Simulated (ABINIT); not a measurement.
# BaS (Fm-3m): G0W0 with and without spin-orbit coupling, part 2 of 2

Wanted: the effect of spin-orbit coupling on the quasiparticle gap of BaS (Fm-3m).

ABINIT 10.8.3; PBE and many-body steps on it, plane waves. Known limits of the many-body steps: not at the basis limit; screening head approximate; no spin-orbit coupling in some runs.

So far. Step 4 (Scalar-relativistic): The gap on the mesh goes from 2.15 eV to 3.27 eV, a correction of +1.12 eV. Step 5 (Empty states on the mesh, 4×4×4 mesh, 84 bands): On this mesh the gap is 2.095 eV.

## Step 6: Screening, 4×4×4 mesh, 78 bands, screening to 98 eV

This step: RPA screening on PBE with spin-orbit coupling, plane waves, norm-conserving pseudopotentials.

Contents of run.abi:

```
acell 3*1.0 Angstrom
rprim 
  0.000000000000 3.193750000000 3.193750000000
  3.193750000000 0.000000000000 3.193750000000
  3.193750000000 3.193750000000 0.000000000000
ntypat 2
znucl 56 16
natom 2
typat 1 2
xred 
  0.000000000000 0.000000000000 0.000000000000
  0.500000000000 0.500000000000 0.500000000000
pp_dirpath "pseudos"
pseudos "Ba.upf, S.upf"
ecut 20
nspinor 2
ngkpt 4 4 4
nshiftk 1
shiftk 0 0 0
kptopt 1
chksymbreak 0
istwfk *1
occopt 1
irdwfk 1
optdriver 3
nband 78
ecuteps 3.6
inclvkb 0
awtr 1
symchi 1
indata_prefix "in"
outdata_prefix "out"
tmpdata_prefix "tmp"
```

Run with:

```bash
$ OMP_NUM_THREADS=1 mpirun -n 4 abinit run.abi > log
```

Numbers of over 12 decimals in the logs are rounded to 6 here.

Output:

```text
.Version 10.8.3 of ABINIT. v10.8.2 released Aug 2026.

 Symmetries : space group Fm -3 m (#225); Bravais cF (face-center cubic)
[... echo of the input left out ...]
== DATASET  1 ==================================================================
-   mpi_nproc: 4, omp_nthreads: 1 (-1 if OMP is not activated)

--- !DatasetInfo
iteration_state: {dtset: 1, }
dimensions: {natom: 2, nkpt: 8, mband: 78, nsppol: 1, nspinor: 2, nspden: 1, mpw: 1893, }
cutoff_energies: {ecut:  20.0, pawecutdg:  -1.0, }
electrons: {nelect:   1.60000000E+01, charge:   0.00000000E+00, occopt:   1.00000000E+00, tsmear:   1.00000000E-02, }

 SCREENING: Calculation of the susceptibility and dielectric matrices

 Based on a program developped by R.W. Godby, V. Olevano, G. Onida, and L. Reining.
 Incorporated in ABINIT by V. Olevano, G.-M. Rignanese, and M. Torrent.
.Using double precision arithmetic ; gwpc =  8

[... cell and pseudopotentials left out ...]
--------------------------------------------------------------------------------

 ==== K-mesh for the wavefunctions ====
 Number of points in the irreducible wedge :     8
[... list of points left out ...]
 Together with 48 symmetry operations and time-reversal symmetry
 yields    64 points in the full Brillouin Zone.

 ==== Q-mesh for the screening function ====
 Number of points in the irreducible wedge :     8
[... list of points left out ...]
 Together with 48 symmetry operations and time-reversal symmetry
 yields    64 points in the full Brillouin Zone.

 setmesh: FFT mesh size selected  =    25x   25x   25
          total number of points  =        15625

 vcoul_init : cutoff-mode = AUXILIARY_FUNCTION
 q-points for optical limit:   1
     1)      0.000010    0.000020    0.000030

- screening: taking advantage of time-reversal symmetry
- Maximum band index for partially occupied states nbvw = 16
- Remaining bands to be divided among processors   nbcw = 62
- Number of bands treated by each node ~15

 Number of electrons calculated from density =   16.0000; Expected =   16.0000
 average of density, n =  0.036391
 r_s =    1.8720
 omega_plasma =   18.4014 [eV]

 calculating chi0 at frequencies [eV] :
  1    0.000000E+00    0.000000E+00
  2    0.000000E+00    1.840140E+01

--------------------------------------------------------------------------------
  q-point number  1        q = ( 0.000000, 0.000000, 0.000000) [r.l.u.]
--------------------------------------------------------------------------------
[... chi0 elements left out ...]
 For q-point:  0.000010 0.000020 0.000030
  dielectric constant =   5.0362
  dielectric constant without local fields =   6.0327

  Average fulfillment of the sum rule on Im[epsilon] for q-point    1 :     58.38  [%]
[... wings left out ...]
  q-point number  2        q = ( 0.250000, 0.000000, 0.000000) [r.l.u.]
--------------------------------------------------------------------------------
[... chi0 elements left out ...]
  Average fulfillment of the sum rule on Im[epsilon] for q-point    2 :     83.16  [%]

 [... 6 further q-points ...]
```

It took 26 s on 4 MPI ranks of Arm Neoverse V2, shared host; peak memory 0.82 GiB.

Numbers from this step:

```
ε∞ with local fields, on this mesh, along the program's q direction : 5.036
the same without local fields                                       : 6.033
plasma frequency                                                    : 18.40 eV
plane waves in the screening matrix                                 : 137
```

## Step 7: With spin-orbit coupling

This step: G0W0 on PBE with spin-orbit coupling, plane waves, norm-conserving pseudopotentials.

run.abi, as its differences from that of step 6:

```diff
@@ -24,8 +24,17 @@
 irdwfk 1
-optdriver 3
+optdriver 4
 nband 78
+gwcalctyp 0
+ecutsigx 20
+symsigma 0
+nkptgw 2
+kptgw 
+  0.0000000000 0.0000000000 0.0000000000
+  0.5000000000 0.5000000000 0.0000000000
+bdgw 
+  13 22
+  13 20
 ecuteps 3.6
-inclvkb 0
-awtr 1
-symchi 1
+irdscr 1
+ppmodel 1
 indata_prefix "in"
```

Output:

```text
.Version 10.8.3 of ABINIT. v10.8.2 released Aug 2026.

 Symmetries : space group Fm -3 m (#225); Bravais cF (face-center cubic)
[... echo of the input left out ...]
== DATASET  1 ==================================================================
-   mpi_nproc: 4, omp_nthreads: 1 (-1 if OMP is not activated)

--- !DatasetInfo
iteration_state: {dtset: 1, }
dimensions: {natom: 2, nkpt: 8, mband: 78, nsppol: 1, nspinor: 2, nspden: 1, mpw: 1893, }
cutoff_energies: {ecut:  20.0, pawecutdg:  -1.0, }
electrons: {nelect:   1.60000000E+01, charge:   0.00000000E+00, occopt:   1.00000000E+00, tsmear:   1.00000000E-02, }

 SIGMA: Calculation of the GW corrections

 Based on a program developped by R.W. Godby, V. Olevano, G. Onida, and L. Reining.
 Incorporated in ABINIT by V. Olevano, G.-M. Rignanese, and M. Torrent.
.Using double precision arithmetic ; gwpc =  8

[... cell and pseudopotentials left out ...]
--------------------------------------------------------------------------------

 ==== K-mesh for the wavefunctions ====
 Number of points in the irreducible wedge :     8
[... list of points left out ...]
 Together with 48 symmetry operations and time-reversal symmetry
 yields    64 points in the full Brillouin Zone.

 ==== Q-mesh for screening function ====
 Number of points in the irreducible wedge :     8
[... list of points left out ...]
 Together with 48 symmetry operations and time-reversal symmetry
 yields    64 points in the full Brillouin Zone.

 vcoul_init : cutoff-mode = AUXILIARY_FUNCTION
 q-points for optical limit:   1
     1)      0.000010    0.000020    0.000030
 setmesh: FFT mesh size selected  =    36x   36x   36
          total number of points  =        46656

 Number of electrons calculated from density =   16.0000; Expected =   16.0000
[...]
number of omega for Sigma on real axis              0
 max omega for Sigma on real axis  [eV]           0.00
 zcut for avoiding poles [eV]                     0.10

 EPSILON^-1 parameters (SCR file):
 dimension of the eps^-1 matrix on file            137
 dimension of the eps^-1 matrix used               137
 number of plane-waves for wavefunctions          1893
 number of bands                                    78
 number of q-points in IBZ                           8
 number of frequencies                               2
 number of real frequencies                          1
 number of imag frequencies                          1

 matrix elements of self-energy operator (all in [eV])

 Perturbative Calculation

--- !SelfEnergy_ee
iteration_state: {dtset: 1, }
kpoint     : [   0.000,    0.000,    0.000, ]
spin       : 1
KS_gap     :    3.579
QP_gap     :    4.633
Delta_QP_KS:    1.054
data: !SigmaeeData |
     Band     E0 <VxcDFT>   SigX SigC(E0)      Z dSigC/dE  Sig(E)    E-E0       E
       13   3.734 -12.603 -15.715   2.480   0.771  -0.296 -13.090  -0.487   3.247
       14   3.734 -12.603 -15.717   2.482   0.771  -0.296 -13.091  -0.488   3.246
       15   3.734 -12.603 -15.705   2.474   0.772  -0.296 -13.088  -0.485   3.249
[...]
--- !SelfEnergy_ee
iteration_state: {dtset: 1, }
kpoint     : [   0.500,    0.500,    0.000, ]
spin       : 1
KS_gap     :    2.184
QP_gap     :    3.321
Delta_QP_KS:    1.136
data: !SigmaeeData |
     Band     E0 <VxcDFT>   SigX SigC(E0)      Z dSigC/dE  Sig(E)    E-E0       E
[...]
19   9.654 -10.950  -6.019  -3.225   0.824  -0.214  -9.545   1.405  11.059
       20   9.654 -10.950  -6.019  -3.225   0.824  -0.214  -9.545   1.405  11.059

== END DATASET(S) ==============================================================
================================================================================

 -outvars: echo values of variables after computation  --------
           etotal      0.0000000000E+00
            nband          78
             nkpt           8
          spgroup         225
 [... the other variables as echoed above ...]

 Calculation completed.
```

Wall time 50 s (4 MPI ranks); peak memory 0.76 GiB; 3.3 min of CPU time.

This step gave:

| Property | Result |
| --- | --- |
| G0W0 gap on the points computed | 3.214 eV |
| starting gap on the mesh | 2.095 eV |
| k of the valence top | 0, 0, 0 |
| k of the conduction bottom | 0.5, 0.5, 0 |
| Z at the valence top | 0.772 |
| Z at the conduction bottom | 0.828 |
| least direct G0W0 gap on the computed points | 3.321 eV |

Against G0W0 in ABINIT (4×4×4 mesh, 39 bands, screening to 98 eV, Godby-Needs plasmon pole), the gap moves by −0.057 eV.

## Step 8: The runs together

Times are wall times on 4 MPI ranks of Arm Neoverse V2, shared host, good to a factor of about two. A run's time includes the screening step that it read.

| run | mesh | bands | screening cutoff (eV) | DFT gap (eV) | gap on the mesh (eV) | direct (eV) | ε∞ used | time |
| --- | --- | --- | --- | --- | --- | --- | --- | --- |
| scalar-relativistic | 4×4×4 | 39 | 98 | 2.146 | 3.271 | 3.419 | 5.02 | 7.1 s |
| with spin-orbit coupling | 4×4×4 | 78 | 98 | 2.095 | 3.214 | 3.321 | 5.04 | 76 s |

## Step 9: What came out

```yaml
scalar_relativistic: 3.271 eV
with_spin_orbit_coupling: 3.214 eV
known_limits: not at the basis limit; screening head approximate; no spin-orbit coupling in some runs
```

With spin-orbit coupling: −0.057 eV against scalar-relativistic, −0.051 eV of it in the start. Bands and cutoff are finite, so the gap is not at the basis limit. The miss can reach some tenths of an eV and take either sign; the mesh is an error of its own. In the G0W0 runs levels were corrected at 2 k points alone, so a gap called «on the mesh» is the least over those, and an edge elsewhere would be missed. The long-wavelength limit of the screening leaves out the non-local commutator, which shifts ε∞.

[Paths, hosts, dates, memory and timing lines, banners, echoed tables and standing remarks are left out of the program output.]

[Logs are printed without paths, hosts, clocks, repeated set-up lines and the standing remarks that a program may print on its own settings, such as how far it seeks lower states.]

[Runs of the session that timed out or met a known fault of the program may be left out.]

[Hosts, paths, dates, database ids (printed as entryN), source tags and the programs' standing remarks are cut or masked in the printed files.]

[G0W0 gaps are taken among the corrected bands and points alone; a level outside them can change the order at an edge.]

[Where the unnamed code stands beside ABINIT at settings called matched, ABINIT's density can come from a denser mesh and the files from another edition; pairs whose starting gaps differed by over 0.03 eV were left out, so agreement reads better than it is.]
